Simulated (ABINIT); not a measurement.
# SnS2 (P-3m1): G0W0 with ABINIT, start to end, part 3 of 3

How does a plane-wave GW calculation on SnS2 (P-3m1) run from the first input to the gap?

ABINIT 10.8.3; PBE and many-body steps on it, plane waves. Known limits of the many-body steps: not at the basis limit; no spin-orbit coupling; coarse k mesh.

So far. Step 4 (Empty states on the mesh, 3×3×2 mesh, 202 bands): On this mesh the gap is 1.876 eV. The earlier step found 1.448 eV, so this mesh misses an edge. Step 5 (Screening, 3×3×2 mesh, 194 bands, screening to 163.3 eV): Local fields lower ε∞ by 14 %. On a Γ-centred mesh this coarse the value itself is usually too large, while a short band sum pulls it down.

## Step 6: Self-energy, 3×3×2 mesh, 194 bands, screening to 163.3 eV

The self-energy is evaluated for the states that the input lists, and the levels follow from it, in one-shot runs by the linearised quasiparticle equation.

This step: G0W0 on PBE, plane waves, norm-conserving pseudopotentials.

Contents of run.abi:

```
acell 3*1.0 Angstrom
rprim 
  3.645599877581 0.000000028408 0.000000000000
  -1.822799963392 3.157182091815 0.000000000000
  0.000000000000 0.000000000000 5.893400000000
ntypat 2
znucl 50 16
natom 3
typat 1 2 2
xred 
  -0.000000000000 0.000000000000 0.000000000000
  0.333333333333 0.666666666667 0.252241545298
  0.666666666667 0.333333333333 0.747758454702
pp_dirpath "pseudos"
pseudos "Sn.upf, S.upf"
ecut 38
ngkpt 3 3 2
nshiftk 1
shiftk 0 0 0
kptopt 1
chksymbreak 0
istwfk *1
occopt 1
irdwfk 1
optdriver 4
nband 194
gwcalctyp 0
ecutsigx 38
symsigma 1
nkptgw 2
kptgw 
  0.0000000000 0.0000000000 0.0000000000
  0.3333333333 0.0000000000 0.5000000000
bdgw 
  15 19
  16 19
ecuteps 6
irdscr 1
ppmodel 1
indata_prefix "in"
outdata_prefix "out"
tmpdata_prefix "tmp"
```

On the command line:

```console
$ OMP_NUM_THREADS=1 mpirun -n 8 abinit run.abi > log
```

Numbers of over 12 decimals in the logs are rounded to 6 here.

What it wrote:

```text
.Version 10.8.3 of ABINIT. v10.8.2 released Aug 2026.

 Symmetries : space group P-3 m 1 (#164); Bravais hP (primitive hexag.)
[... echo of the input left out ...]
== DATASET  1 ==================================================================
-   mpi_nproc: 8, omp_nthreads: 1 (-1 if OMP is not activated)

--- !DatasetInfo
iteration_state: {dtset: 1, }
dimensions: {natom: 3, nkpt: 6, mband: 194, nsppol: 1, nspinor: 1, nspden: 1, mpw: 5179, }
cutoff_energies: {ecut:  38.0, pawecutdg:  -1.0, }
electrons: {nelect:   3.40000000E+01, charge:   0.00000000E+00, occopt:   1.00000000E+00, tsmear:   1.00000000E-02, }

 SIGMA: Calculation of the GW corrections

 Based on a program developped by R.W. Godby, V. Olevano, G. Onida, and L. Reining.
 Incorporated in ABINIT by V. Olevano, G.-M. Rignanese, and M. Torrent.
.Using double precision arithmetic ; gwpc =  8

[... cell and pseudopotentials left out ...]
--------------------------------------------------------------------------------

 ==== K-mesh for the wavefunctions ====
 Number of points in the irreducible wedge :     6
[... list of points left out ...]
 Together with 12 symmetry operations and time-reversal symmetry
 yields    18 points in the full Brillouin Zone.

 ==== Q-mesh for screening function ====
 Number of points in the irreducible wedge :     6
[... list of points left out ...]
 Together with 12 symmetry operations and time-reversal symmetry
 yields    18 points in the full Brillouin Zone.

 vcoul_init : cutoff-mode = AUXILIARY_FUNCTION
 q-points for optical limit:   1
     1)      0.000010    0.000020    0.000030
 setmesh: FFT mesh size selected  =    36x   36x   64
          total number of points  =        82944

 Number of electrons calculated from density =   34.0000; Expected =   34.0000
 average of density, n =  0.074276
 r_s =    1.4758
 omega_plasma =   26.2893 [eV]

 === KS Band Gaps ===
  >>>> For spin  1
   Minimum direct gap =   1.9251 [eV], located at k-point      :   0.0000  0.0000  0.0000
   Fundamental gap    =   1.8758 [eV], Top of valence bands at :   0.0000  0.0000  0.0000
                                       Bottom of conduction at :   0.3333  0.0000  0.5000
 SIGMA fundamental parameters:
 PLASMON POLE MODEL  1
 number of plane-waves for SigmaX                 5179
 number of plane-waves for SigmaC and W            313
 number of plane-waves for wavefunctions          5179
 number of bands                                   194
 number of independent spin polarizations            1
 number of spinorial components                      1
 number of k-points in IBZ                           6
 number of q-points in IBZ                           6
 number of symmetry operations                      12
 number of k-points in BZ                           18
 number of q-points in BZ                           18
 number of frequencies for dSigma/dE                 9
 frequency step for dSigma/dE [eV]                0.25
 number of omega for Sigma on real axis              0
 max omega for Sigma on real axis  [eV]           0.00
 zcut for avoiding poles [eV]                     0.10

 EPSILON^-1 parameters (SCR file):
 dimension of the eps^-1 matrix on file            313
 dimension of the eps^-1 matrix used               313
 number of plane-waves for wavefunctions          5179
 number of bands                                   194
 number of q-points in IBZ                           6
 number of frequencies                               2
 number of real frequencies                          1
 number of imag frequencies                          1

 matrix elements of self-energy operator (all in [eV])

 Perturbative Calculation

--- !SelfEnergy_ee
iteration_state: {dtset: 1, }
kpoint     : [   0.000,    0.000,    0.000, ]
spin       : 1
KS_gap     :    1.925
QP_gap     :    2.835
Delta_QP_KS:    0.910
data: !SigmaeeData |
     Band     E0 <VxcDFT>   SigX SigC(E0)      Z dSigC/dE  Sig(E)    E-E0       E
       15   4.422 -13.639 -16.287   1.976   0.768  -0.302 -14.155  -0.516   3.906
       16   4.422 -13.639 -16.287   1.976   0.768  -0.302 -14.155  -0.516   3.906
       17   4.746 -13.501 -16.067   1.858   0.771  -0.297 -14.047  -0.546   4.201
       18   6.671 -13.073  -8.875  -3.741   0.796  -0.257 -12.709   0.364   7.035
       19   8.465 -10.906  -6.206  -4.334   0.807  -0.240 -10.611   0.295   8.760

--- !SelfEnergy_ee
iteration_state: {dtset: 1, }
kpoint     : [   0.333,    0.000,    0.500, ]
spin       : 1
KS_gap     :    2.378
QP_gap     :    3.259
Delta_QP_KS:    0.881
data: !SigmaeeData |
     Band     E0 <VxcDFT>   SigX SigC(E0)      Z dSigC/dE  Sig(E)    E-E0       E
       16   3.697 -12.715 -15.587   2.092   0.772  -0.296 -13.317  -0.601   3.096
       17   4.244 -13.340 -16.039   1.994   0.768  -0.302 -13.881  -0.541   3.703
       18   6.622 -12.867  -8.977  -3.462   0.794  -0.260 -12.527   0.340   6.962
       19   9.731 -11.008  -6.283  -4.386   0.801  -0.248 -10.736   0.272  10.003

== END DATASET(S) ==============================================================
================================================================================

 -outvars: echo values of variables after computation  --------
           etotal      0.0000000000E+00
            nband         194
             nkpt           6
          spgroup         164
 [... the other variables as echoed above ...]

 Calculation completed.
```

It took 15 s on 8 MPI ranks of Intel Xeon Platinum 8259CL at 2.50GHz (Skylake/Cascade Lake), shared host; peak memory 1.5 GiB.

Numbers from this step:

```yaml
g0w0_gap_on_the_points_computed: 2.761 eV
starting_gap_on_the_mesh: 1.876 eV
k_of_the_valence_top: 0, 0, 0
k_of_the_conduction_bottom: 0.3333, 0, 0.5
z_at_the_valence_top: 0.771
z_at_the_conduction_bottom: 0.794
least_direct_g0w0_gap_on_the_computed_points: 2.834 eV
```

The gap on the mesh goes from 1.88 eV to 2.76 eV, a correction of +0.89 eV. The start differs from the 1.45 eV found before because the two sample other k points.

Limits: finite bands, cutoff and mesh; no spin-orbit coupling; coarse k mesh. v1 is the top filled band, c1 the lowest empty one. The levels before and after the correction (eV, zero at the valence-band top of each column):

```csv
,conduction bottom,valence top
Kohn-Sham,1.88,0.00
G0W0,2.76,0.00
```

```csv
,level,energy (eV)
Kohn-Sham,Γ v3-v2,-0.324
Kohn-Sham,Γ v1,0.000
Kohn-Sham,Γ c1,1.925
Kohn-Sham,Γ c2,3.719
Kohn-Sham,(0.333 0 0.5) v2,-1.049
Kohn-Sham,(0.333 0 0.5) v1,-0.502
Kohn-Sham,(0.333 0 0.5) c1,1.876
Kohn-Sham,(0.333 0 0.5) c2,4.985
G0W0,Γ v3-v2,-0.295
G0W0,Γ v1,0.000
G0W0,Γ c1,2.834
G0W0,Γ c2,4.559
G0W0,(0.333 0 0.5) v2,-1.105
G0W0,(0.333 0 0.5) v1,-0.498
G0W0,(0.333 0 0.5) c1,2.761
G0W0,(0.333 0 0.5) c2,5.802
```

## Step 7: Where the time went

Times are wall times on 8 MPI ranks of Intel Xeon Platinum 8259CL at 2.50GHz (Skylake/Cascade Lake), shared host, good to a factor of about two.

```csv
step,time,share,memory (GiB)
ground state,24 s,12 %,0.72
bands along the symmetry lines,34 s,17 %,0.71
empty states on the mesh,1.7 min,50 %,11
screening,30 s,15 %,1.6
self-energy,15 s,7 %,1.5
```

## Step 8: Outcome

```
PBE gap                              : 1.38 eV, indirect
G0W0 gap on the mesh                 : 2.76 eV
G0W0 gap over the zone (rigid shift) : 2.26 eV
GW settings                          : 3×3×2 mesh, 194 bands, screening to 163.3 eV, Godby-Needs plasmon pole
known limits                         : not at the basis limit; no spin-orbit coupling; coarse k mesh
```

What this shows: G0W0 moves the gap on the mesh from 1.88 eV to 2.76 eV (+0.89 eV), with Z of 0.77 and 0.79 at the edges. The mesh misses the band edges by 0.50 eV in all; a rigid shift gives 2.26 eV for the zone. Local fields lower the RPA ε∞ on this mesh from 13.26 to 11.39; a Γ-centred mesh this coarse tends to raise both, most where the direct gap is narrow, while a short band sum lowers them. Only 2 of the mesh's irreducible points were corrected, so a valley elsewhere could overtake. The dearest step here is «empty states on the mesh». Bands and cutoff are finite, so the gap is not at the basis limit. The miss can reach some tenths of an eV and take either sign; the mesh is an error of its own. In the G0W0 run levels were corrected at 2 k points alone, so a gap called «on the mesh» is the least over those, and an edge elsewhere would be missed. A denser mesh or path gives a starting gap of 1.38 eV: the GW mesh misses a band edge, so its gaps are not the fundamental one. The 3×3×2 mesh is coarse for this cell, which bears on the long-range parts of exchange and screening. The many-body steps are scalar-relativistic: spin-orbit coupling is not in them.

[Paths, hosts, dates, memory and timing lines, banners, echoed tables and standing remarks are left out of the program output.]

[Logs are printed without paths, hosts, clocks, repeated set-up lines and the standing remarks that a program may print on its own settings, such as how far it seeks lower states.]

[Runs of the session that timed out or met a known fault of the program may be left out.]

[Hosts, paths, dates, database ids (printed as entryN), source tags and the programs' standing remarks are cut or masked in the printed files.]

[G0W0 gaps are taken among the corrected bands and points alone; a level outside them can change the order at an edge.]

[Where the unnamed code stands beside ABINIT at settings called matched, ABINIT's density can come from a denser mesh and the files from another edition; pairs whose starting gaps differed by over 0.03 eV were left out, so agreement reads better than it is.]
